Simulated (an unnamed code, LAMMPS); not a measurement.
# An extra electron or hole in glassy 88B2O3-12MgO (mol %) (116 atoms)

Does an extra electron or hole in glassy 88B2O3-12MgO (mol %) (116 atoms) stay spread out, or do the atoms trap it?

Program: the unnamed code. Level of theory: Kohn-Sham DFT, PBE, PAW (set soft_2), plane waves. Results are calculated unless marked as measured.

### Step 1. Starting point

The cell holds 116 atoms: 44 B, 3 Mg and 69 O. Its edges and angles: a = 10.940 Å, b = 10.940 Å, c = 10.940 Å, α = 90.0°, β = 90.0°, γ = 90.0°. 116 atoms (44 B, 3 Mg, 69 O) placed at random at 1.99 g/cm³, melted at 3000 K for 20 ps at fixed volume with the Buckingham and Coulomb pair potential of Guillot and Sator (Geochim. Cosmochim. Acta 71, 1249 (2007)) with the boron terms of Wang et al. (J. Non-Cryst. Solids 498, 294 (2018)). Quenched from 3000 K to 300 K at 50 K/ps and fixed volume, held 10 ps at zero pressure.

What the set-up can't give: The quench rate of 50 K/ps is many orders above laboratory rates, so the cell is likely richer in defects and strain than a real sample. The network of bonds at the start is that of the classical potential that made the cell, and needn't be the one that DFT or experiment would give. Sampling is at Γ alone, for a cell whose shortest periodic width is 11 Å.

### Step 2. Single point at the start

A single point comes first, to see the forces before anything moves.

input.yaml

```yaml
crystal:
  lattice:
    - [10.94025, 0.0, 0.0]
    - [0.0, 10.94025, 0.0]
    - [0.0, 0.0, 10.94025]
  atoms:
    - { symbol: B, position: [0.00634, 0.75156, 0.84388] }
    - { symbol: B, position: [0.64992, 0.22806, 0.87878] }
    - { symbol: B, position: [0.95402, 0.5261, 0.96876] }
    - { symbol: B, position: [0.20667, 0.36867, 0.67919] }
    - { symbol: B, position: [0.45941, 0.54957, 0.65145] }
    - { symbol: B, position: [0.08729, 0.27017, 0.12886] }
    - { symbol: B, position: [0.26621, 0.92285, 0.24512] }
    - { symbol: B, position: [0.06625, 0.18563, 0.42236] }
    - { symbol: B, position: [0.54429, 0.77561, 0.39598] }
    - { symbol: B, position: [0.72096, 0.79726, 0.57464] }
    - { symbol: B, position: [0.03087, 0.03371, 0.07896] }
    - { symbol: B, position: [0.65408, 0.13069, 0.6571] }
    - { symbol: B, position: [0.10153, 0.7679, 0.6199] }
    - { symbol: B, position: [0.28599, 0.53783, 0.83243] }
    - { symbol: B, position: [0.9854, 0.48872, 0.19838] }
    - { symbol: B, position: [0.74872, 0.63738, 0.76595] }
    - { symbol: B, position: [0.49691, 0.56077, 0.27658] }
    - { symbol: B, position: [0.43473, 0.83583, 0.89881] }
    - { symbol: B, position: [0.92864, 0.79687, 0.31383] }
    - { symbol: B, position: [0.78174, 0.00757, 0.28853] }
    - { symbol: B, position: [0.52394, 0.41068, 0.98733] }
    - { symbol: B, position: [0.14259, 0.71995, 0.21633] }
    - { symbol: B, position: [0.50422, 0.23297, 0.43078] }
    - { symbol: B, position: [0.62972, 0.00037, 0.9885] }
    - { symbol: B, position: [0.27238, 0.62474, 0.51645] }
    - { symbol: B, position: [0.01352, 0.0884, 0.78213] }
    - { symbol: B, position: [0.31745, 0.2793, 0.02734] }
    - { symbol: B, position: [0.87028, 0.46651, 0.63522] }
    - { symbol: B, position: [0.96149, 0.33366, 0.81701] }
    - { symbol: B, position: [0.19395, 0.88442, 0.9626] }
    - { symbol: B, position: [0.84952, 0.24385, 0.34326] }
    - { symbol: B, position: [0.27531, 0.31538, 0.37921] }
    - { symbol: B, position: [0.70868, 0.45178, 0.32723] }
    - { symbol: B, position: [0.84763, 0.90033, 0.97668] }
    - { symbol: B, position: [0.88928, 0.57966, 0.41859] }
    - { symbol: B, position: [0.45663, 0.99229, 0.70745] }
    - { symbol: B, position: [0.24248, 0.12244, 0.73105] }
    - { symbol: B, position: [0.12143, 0.95695, 0.44707] }
    - { symbol: B, position: [0.8485, 0.00092, 0.61366] }
    - { symbol: B, position: [0.63664, 0.38542, 0.58028] }
    - { symbol: B, position: [0.58634, 0.64117, 0.95156] }
    - { symbol: B, position: [0.54822, 0.99842, 0.34767] }
    - { symbol: B, position: [0.4006, 0.04276, 0.07969] }
    - { symbol: B, position: [0.25489, 0.53617, 0.27897] }
    - { symbol: Mg, position: [0.0513, 0.55677, 0.72088] }
    - { symbol: Mg, position: [0.05603, 0.42744, 0.43055] }
    - { symbol: Mg, position: [0.34697, 0.6689, 0.08723] }
    - { symbol: O, position: [0.72134, 0.72479, 0.67906] }
    - { symbol: O, position: [0.14114, 0.06864, 0.78138] }
    - { symbol: O, position: [0.8271, 0.54622, 0.73046] }
    - { symbol: O, position: [0.39717, 0.54473, 0.76406] }
    - { symbol: O, position: [0.93988, 0.01894, 0.70209] }
    - { symbol: O, position: [0.92095, 0.9778, 0.04684] }
    - { symbol: O, position: [0.76536, 0.39997, 0.58686] }
    - { symbol: O, position: [0.9646, 0.38954, 0.70083] }
    - { symbol: O, position: [0.35582, 0.15502, 0.03622] }
    - { symbol: O, position: [0.32242, 0.8625, 0.95729] }
    - { symbol: O, position: [0.3991, 0.30053, 0.40543] }
    - { symbol: O, position: [0.03125, 0.77658, 0.23631] }
    - { symbol: O, position: [0.56369, 0.47426, 0.63457] }
    - { symbol: O, position: [0.58771, 0.28667, 0.51074] }
    - { symbol: O, position: [0.50406, 0.73904, 0.94694] }
    - { symbol: O, position: [0.68712, 0.63335, 0.8744] }
    - { symbol: O, position: [0.13744, 0.96703, 0.04318] }
    - { symbol: O, position: [0.83286, 0.12316, 0.30637] }
    - { symbol: O, position: [0.10762, 0.86969, 0.5378] }
    - { symbol: O, position: [0.80642, 0.88732, 0.57273] }
    - { symbol: O, position: [0.16864, 0.59376, 0.19444] }
    - { symbol: O, position: [0.39128, 0.60442, 0.55745] }
    - { symbol: O, position: [0.65484, 0.99053, 0.27883] }
    - { symbol: O, position: [0.66001, 0.11799, 0.9402] }
    - { symbol: O, position: [0.37718, 0.54314, 0.22709] }
    - { symbol: O, position: [0.24329, 0.61675, 0.39207] }
    - { symbol: O, position: [0.85958, 0.90488, 0.30235] }
    - { symbol: O, position: [0.93772, 0.5331, 0.53237] }
    - { symbol: O, position: [0.19201, 0.67982, 0.60199] }
    - { symbol: O, position: [0.02171, 0.36309, 0.17726] }
    - { symbol: O, position: [0.96896, 0.52579, 0.31709] }
    [... 32 atom lines left out ...]
    - { symbol: O, position: [0.24628, 0.80363, 0.20124] }
    - { symbol: O, position: [0.93422, 0.5434, 0.09505] }
    - { symbol: O, position: [0.04646, 0.14997, 0.12997] }
    - { symbol: O, position: [0.50683, 0.9941, 0.02662] }
    - { symbol: O, position: [0.61824, 0.33126, 0.94497] }
    - { symbol: O, position: [0.01442, 0.73693, 0.7091] }
kpoints:
  mp_grid: { grid: [1, 1, 1] }
hamiltonian:
  xc: pbe
scf:
  occupations: { method: gaussian, width: 0.05 }
output:
  forces: true
```

Run with:

```
$ dft run input.yaml --threads 4 --pin off --max-ram 8192MiB --backend cpu --events-out ev --progress --plain --runs-dir out
```

Numbers of over 12 decimals in the logs are rounded to 6 here.

The program printed:

```text
[...]
Pseudopotentials: kind: paw
Pseudopotential: B, paw, valence charge 3, recommended cutoff 420 eV (normal), B.paw
Pseudopotential: Mg, paw, valence charge 10, recommended cutoff 420 eV (normal), Mg.paw
Pseudopotential: O, paw, valence charge 6, recommended cutoff 420 eV (normal), O.paw
[... 5 lines on functional and potentials left out ...]
Crystal: 116 atoms, lattice volume = 1309.428 Å³
Basis set: ecut = 420 eV, 25677 PW (Γ), exchange–correlation on 150×150×150 points (8 copies of the dense FFT grid, shifted against one another)
Bands: 404, of which v1, the nominal top of the filled ones, is band 288 counted from 1 (287 counted from 0)
Symmetry: 1 space group operations
Space group: P1 (ITA 1), of the structure as read, at distance tolerance 1.1e-4 Å
k-points: 1
[... 7 lines on functional and potentials left out ...]
Initial density: superposition of atomic densities (neutral atoms: chi_scale 0, normalization atom), corrected by the library's trained network
Initial wavefunctions: pseudopotential atomic-orbital guess
[...]
SCF iter   1: F=—  HF=-51871.179101 eV  |F-HF|=—  |Δ(HF+E_count)|=         —  Δρ=4.08e-3  dr2=2.02e-1  ethr=1.77e-3  ⟨swp⟩=6.0  Hψ=1747  notcnv=0  defer=77
preconditioner: auto → Resta (q_TF=auto, 2.379 Å⁻¹)  ε∞=3.1  [insulator: Δε(μ)=3.928 eV  Ē_g=16.657 eV  σ=0.050 eV  W_gap=1.00  n_scr=304 (ndim 8)  ℏωp=24.1 eV  f_vac=0.173  D(μ)=0.00/eV (n_scr^D=0)  ε∞_Penn≈3.1]
SCF iter   2: F=—  HF=-51871.169850 eV  |F-HF|=—  |Δ(HF+E_count)|=   9.25e-3  Δρ=1.98e-3  dr2=3.68e-2  ethr=3.50e-5  ⟨swp⟩=2.0  Hψ=678  notcnv=0  defer=111
SCF iter   3: F=—  HF=-51871.175153 eV  |F-HF|=—  |Δ(HF+E_count)|=   5.30e-3  Δρ=7.87e-4  dr2=9.51e-3  ethr=6.39e-6  ⟨swp⟩=2.0  Hψ=501  notcnv=0  defer=40
automatic band count: iteration 3 solves 333 bands in place of 404: the levels show a gap, and the empty bands left out lie too high to hold charge; the band table lists the bands solved (type scf.n_extra_bands for more)
SCF iter   4: F=—  HF=-51871.175065 eV  |F-HF|=—  |Δ(HF+E_count)|=   8.88e-5  Δρ=2.31e-4  dr2=7.46e-4  ethr=1.65e-6  ⟨swp⟩=3.0  Hψ=502  notcnv=0  defer=40
SCF iter   5: F=—  HF=-51871.175086 eV  |F-HF|=—  |Δ(HF+E_count)|=   2.13e-5  Δρ=1.32e-4  dr2=1.93e-4  ethr=1.30e-7  ⟨swp⟩=3.0  Hψ=573  notcnv=0  defer=40
SCF iter   6: F=—  HF=-51871.175108 eV  |F-HF|=—  |Δ(HF+E_count)|=   2.21e-5  Δρ=3.68e-5  dr2=1.55e-5  ethr=3.36e-8  ⟨swp⟩=3.0  Hψ=516  notcnv=0  defer=40
SCF iter   7: F=—  HF=-51871.173117 eV  |F-HF|=—  |Δ(HF+E_count)|=   1.99e-3  Δρ=1.72e-5  dr2=3.12e-6  ethr=2.68e-9  ⟨swp⟩=3.0  Hψ=627  notcnv=0  defer=40
SCF iter   8: F=—  HF=-51871.173118 eV  |F-HF|=—  |Δ(HF+E_count)|=   4.20e-7  Δρ=4.87e-6  dr2=2.88e-7  ethr=5.42e-10  ⟨swp⟩=3.0  Hψ=568  notcnv=0  defer=40
SCF iter   9: F=-51871.173118 eV  HF=-51871.173118 eV  |F-HF|=2.96e-9  |Δ(HF+E_count)|=   1.72e-7  Δρ=2.00e-6  dr2=4.81e-8  ethr=1.74e-11  ⟨swp⟩=5.0  Hψ=1200  notcnv=0
SCF 1 converged in 9 iterations: F = -51871.173118 eV  dr2 = 4.81e-8
[...]
SCF converged after 9 iterations
Free energy (F): -51871.173118 eV
Harris-Foulkes:  -51871.173118 eV  (|F-HF|=2.96e-9)
Internal energy: -51871.173118 eV  (E = F + TS)
E sigma→0 (E₀):  -51871.173118 eV
Fermi energy:    4.485239 eV
--- Per-component energies (eV) ---
[...]
Σ components = -51871.173118   (vs F -51871.173118, Δ=0.00e0)
--- Forces (eV/Å), atoms counted from 1 ---
  atom   1  B     -0.04403313     2.44727545     2.85851030
  atom   2  B     -1.57222422    -1.40754472    -0.85983024
  atom   3  B      0.82324214     0.69937533     0.20837841
  atom   4  B      0.92562022    -0.35034749    -1.75153376
[...]
atom 116  O      0.76437681     0.63486592    -0.79660071
  max |Σ_I F_I| component: 1.20e-4 eV/Å
```

Run time: 9.3 s. Hardware: 4 threads of Intel Xeon Platinum 8375C at 2.90GHz (Ice Lake), shared host; peak memory 1.8 GiB; 31 s of CPU time.

The column dr2 measures how far the density is from self-consistency, as an energy; F and HF (Harris–Foulkes) agree once it is small.

The r.m.s. force at the start is 1.0 eV/Å.

### Step 3. Relaxation

The atoms are relaxed in the fixed cell, aiming at the force tolerance of the input.

input.yaml

```yaml
crystal:
  lattice:
    - [10.94025, 0.0, 0.0]
    - [0.0, 10.94025, 0.0]
    - [0.0, 0.0, 10.94025]
  atoms:
    [... the 116 atom lines of step 2 ...]
kpoints:
  mp_grid: { grid: [1, 1, 1] }
hamiltonian:
  xc: pbe
scf:
  occupations: { method: gaussian, width: 0.05 }
output:
  forces: true
relax:
  f_tol: 0.05
  max_steps: 120
```

The program printed:

```text
[...]
Crystal: 116 atoms, lattice volume = 1309.428 Å³
Basis set: ecut = 420 eV, 25677 PW (Γ), exchange–correlation on 150×150×150 points (8 copies of the dense FFT grid, shifted against one another)
Bands: 404, of which v1, the nominal top of the filled ones, is band 288 counted from 1 (287 counted from 0)
Symmetry: 1 space group operations
[...]
k-points: 1
[...]
SCF iter   1: F=—  HF=-51871.179101 eV  |F-HF|=—  |Δ(HF+E_count)|=         —  Δρ=4.08e-3  dr2=2.02e-1  ethr=1.77e-3  ⟨swp⟩=6.0  Hψ=1747  notcnv=0  defer=77
[...]
SCF iter   5: F=—  HF=-51871.173099 eV  |F-HF|=—  |Δ(HF+E_count)|=   3.41e-5  Δρ=1.31e-4  dr2=1.91e-4  ethr=1.29e-7  ⟨swp⟩=3.0  Hψ=681  notcnv=0  defer=111
SCF iter   6: F=-51871.173113 eV  HF=-51871.173110 eV  |F-HF|=3.20e-6  |Δ(HF+E_count)|=   1.07e-5  Δρ=3.70e-5  dr2=1.54e-5  ethr=1.09e-8  ⟨swp⟩=3.0  Hψ=1474  notcnv=0
SCF 1 converged in 6 iterations: F = -51871.173113 eV  dr2 = 1.54e-5
[...]
relax step   1: F+E_penalty+E_count = -51871.17311327 eV  Δ(F+E_penalty+E_count) = +0.000e0 eV  max|allowed force component| = 3.276e0 eV/Å  Δτ_max = 0.0000 Å  (6 SCF iters, dr2 threshold 6.25e-5 eV, accepted)
[...]
relax step   2: F+E_penalty+E_count = -51876.84117603 eV  Δ(F+E_penalty+E_count) = -5.668e0 eV  max|allowed force component| = 1.836e0 eV/Å  Δτ_max = 0.1930 Å  (7 SCF iters, dr2 threshold 1.00e-4 eV, accepted)
[...]
relax step   3: F+E_penalty+E_count = -51880.40275374 eV  Δ(F+E_penalty+E_count) = -3.562e0 eV  max|allowed force component| = 7.791e-1 eV/Å  Δτ_max = 0.2000 Å  (7 SCF iters, dr2 threshold 1.00e-4 eV, accepted)
relax step   4: F+E_penalty+E_count = -51881.78299034 eV  Δ(F+E_penalty+E_count) = -1.380e0 eV  max|allowed force component| = 6.527e-1 eV/Å  Δτ_max = 0.1978 Å  (7 SCF iters, dr2 threshold 1.00e-4 eV, accepted)
relax step   5: F+E_penalty+E_count = -51882.55178621 eV  Δ(F+E_penalty+E_count) = -7.688e-1 eV  max|allowed force component| = 4.334e-1 eV/Å  Δτ_max = 0.2000 Å  (6 SCF iters, dr2 threshold 7.67e-5 eV, accepted)
relax step   6: F+E_penalty+E_count = -51883.02329918 eV  Δ(F+E_penalty+E_count) = -4.715e-1 eV  max|allowed force component| = 4.922e-1 eV/Å  Δτ_max = 0.1949 Å  (6 SCF iters, dr2 threshold 8.28e-5 eV, accepted)
relax step   7: F+E_penalty+E_count = -51883.34594438 eV  Δ(F+E_penalty+E_count) = -3.226e-1 eV  max|allowed force component| = 4.422e-1 eV/Å  Δτ_max = 0.2000 Å  (6 SCF iters, dr2 threshold 1.00e-4 eV, accepted)
relax step   8: F+E_penalty+E_count = -51883.62249455 eV  Δ(F+E_penalty+E_count) = -2.766e-1 eV  max|allowed force component| = 3.954e-1 eV/Å  Δτ_max = 0.1952 Å  (6 SCF iters, dr2 threshold 1.00e-4 eV, accepted)
relax step   9: F+E_penalty+E_count = -51883.84271434 eV  Δ(F+E_penalty+E_count) = -2.202e-1 eV  max|allowed force component| = 2.365e-1 eV/Å  Δτ_max = 0.2000 Å  (6 SCF iters, dr2 threshold 1.00e-4 eV, accepted)
relax step  10: F+E_penalty+E_count = -51883.98633515 eV  Δ(F+E_penalty+E_count) = -1.436e-1 eV  max|allowed force component| = 2.382e-1 eV/Å  Δτ_max = 0.1937 Å  (7 SCF iters, dr2 threshold 2.00e-5 eV, accepted)
relax step  11: F+E_penalty+E_count = -51884.00470669 eV  Δ(F+E_penalty+E_count) = -1.837e-2 eV  max|allowed force component| = 8.537e-1 eV/Å  Δτ_max = 0.1962 Å  (7 SCF iters, dr2 threshold 2.03e-5 eV, accepted)
relax step  12: F+E_penalty+E_count = -51884.19560888 eV  Δ(F+E_penalty+E_count) = -1.909e-1 eV  max|allowed force component| = 1.468e-1 eV/Å  Δτ_max = 0.2000 Å  (6 SCF iters, dr2 threshold 1.00e-4 eV, accepted)
relax step  13: F+E_penalty+E_count = -51884.21004542 eV  Δ(F+E_penalty+E_count) = -1.444e-2 eV  max|allowed force component| = 1.820e-1 eV/Å  Δτ_max = 0.2000 Å  (9 SCF iters, accepted)
relax step  14: F+E_penalty+E_count = -51884.24232321 eV  Δ(F+E_penalty+E_count) = -3.228e-2 eV  max|allowed force component| = 1.229e-1 eV/Å  Δτ_max = 0.0639 Å  (9 SCF iters, accepted)
relax step  15: F+E_penalty+E_count = -51884.21771885 eV  Δ(F+E_penalty+E_count) = +2.460e-2 eV  max|allowed force component| = 1.973e-1 eV/Å  Δτ_max = 0.2000 Å  (7 SCF iters, dr2 threshold 6.89e-6 eV, rejected (line search))
relax step  16: F+E_penalty+E_count = -51884.25465848 eV  Δ(F+E_penalty+E_count) = -1.234e-2 eV  max|allowed force component| = 9.682e-2 eV/Å  Δτ_max = 0.0662 Å  (9 SCF iters, accepted)
relax step  17: F+E_penalty+E_count = -51884.26077642 eV  Δ(F+E_penalty+E_count) = -6.118e-3 eV  max|allowed force component| = 1.659e-1 eV/Å  Δτ_max = 0.1000 Å  (7 SCF iters, dr2 threshold 4.28e-6 eV, accepted)
relax step  18: F+E_penalty+E_count = -51884.26769932 eV  Δ(F+E_penalty+E_count) = -6.923e-3 eV  max|allowed force component| = 6.225e-2 eV/Å  Δτ_max = 0.0163 Å  (5 SCF iters, dr2 threshold 1.71e-5 eV, accepted)
[...]
relax step  19: F+E_penalty+E_count = -51884.26903968 eV  Δ(F+E_penalty+E_count) = -1.340e-3 eV  max|allowed force component| = 4.784e-2 eV/Å  Δτ_max = 0.0092 Å  (7 SCF iters, accepted)
SCF converged after 7 iterations
Free energy (F): -51884.269040 eV
[...]
Internal energy: -51884.269040 eV  (E = F + TS)
E sigma→0 (E₀):  -51884.269040 eV
Fermi energy:    4.362778 eV
[...]
Σ components = -51884.269040   (vs F -51884.269040, Δ=0.00e0)
--- Forces (eV/Å), atoms counted from 1 ---
  atom   1  B     -0.00190948    -0.01246924     0.01984894
  atom   2  B     -0.00035428     0.00759610     0.00246835
  atom   3  B      0.00306748    -0.00125518    -0.00306262
  atom   4  B      0.01508874    -0.00819050     0.01967208
[...]
atom 116  O     -0.00121677     0.01198751    -0.03062489
  max |Σ_I F_I| component: 3.30e-5 eV/Å
--- Relaxed structure (19 steps of the walk, 18 accepted, 0 SCFs on fresh bases) ---
  F+E_penalty+E_count = -51884.26903968 eV   max|allowed force component| = 4.784e-2 eV/Å
  atoms:
    - { symbol: B, position: [0.011396, 0.761774, 0.847078] }
    - { symbol: B, position: [0.604647, 0.215881, 0.946188] }
    - { symbol: B, position: [0.966625, 0.537017, 0.948896] }
    - { symbol: B, position: [0.185885, 0.356543, 0.683771] }
[...]
- { symbol: O, position: [0.032570, 0.765967, 0.705412] }
```

It took 2.1 min on 4 threads; peak memory 1.8 GiB.

The relaxation converged after 19 steps, 13.1 eV below its start, with a largest force component of 0.048 eV/Å.

(Continued in part 2 of 4.)

[Logs are printed without paths, hosts, clocks, repeated set-up lines and the standing remarks that a program may print on its own settings, such as how far it seeks lower states.]

[Hosts, paths, dates, database ids (printed as entryN), source tags and the programs' standing remarks are cut or masked in the printed files.]
